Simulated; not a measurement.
# What a zero-field muon signal says of the site in NaF

Positive muons stop in NaF. The zero-field polarisation below is simulated for a site relaxed by PBE, from the dipoles of the nearest spin-1/2 nuclei alone.

Zero field, powder, muon with the nuclei of the cluster table alone, static positions. The muon polarisation, P(t) by time:

time (μs), muon polarisation, P(t) and a bar from the least value:
```
      0.0      1.000 ##############################
      0.5      0.572 ###############
      1.0      0.153 
      1.5      0.479 ############
      2.0      0.713 ####################
      2.5      0.418 #########
      3.0      0.347 #######
      3.5      0.532 #############
      4.0      0.356 #######
      4.5      0.246 ###
      5.0      0.701 ###################
      5.5      0.875 ##########################
      6.0      0.342 #######
      6.5      0.192 #
      7.0      0.744 #####################
      7.5      0.855 #########################
      8.0      0.355 #######
      8.5      0.260 ####
      9.0      0.522 #############
      9.5      0.426 ##########
     10.0      0.336 ######
     10.5      0.635 #################
     11.0      0.617 ################
     11.5      0.198 ##
     12.0      0.362 #######
     12.5      0.941 ############################
     13.0      0.786 ######################
     13.5      0.210 ##
     14.0      0.320 ######
     14.5      0.715 ####################
     15.0      0.542 ##############
```

**Question.** Which nuclei are coupled to the muon, and how far away are they?

The cluster is ¹⁹F at 1.16 Å and ¹⁹F at 1.16 Å. The muon's nearest atoms: F 1.16 Å, F 1.16 Å, Na 1.98 Å, Na 1.98 Å. Other geometries may fit nearly as well.

Measured cost of this study's runs, whether or not they are used above (relaxation of atoms and fields at the nuclei, Na8HF8, 17 atoms, k-mesh 2×2×2, cutoff 420 eV), all on 4 threads of Arm Neoverse V1, shared host:

| level | charge | runs | wall time |
| --- | --- | --- | --- |
| PBE | +1 | 2 | 13 to 22 s each |
| PBE, spin-polarised | 0 | 2 | 17 s each |

[Logs are printed without paths, hosts, clocks, repeated set-up lines and the standing remarks that a program may print on its own settings, such as how far it seeks lower states.]

[Hosts, paths, dates, database ids (printed as entryN), source tags and the programs' standing remarks are cut or masked in the printed files.]
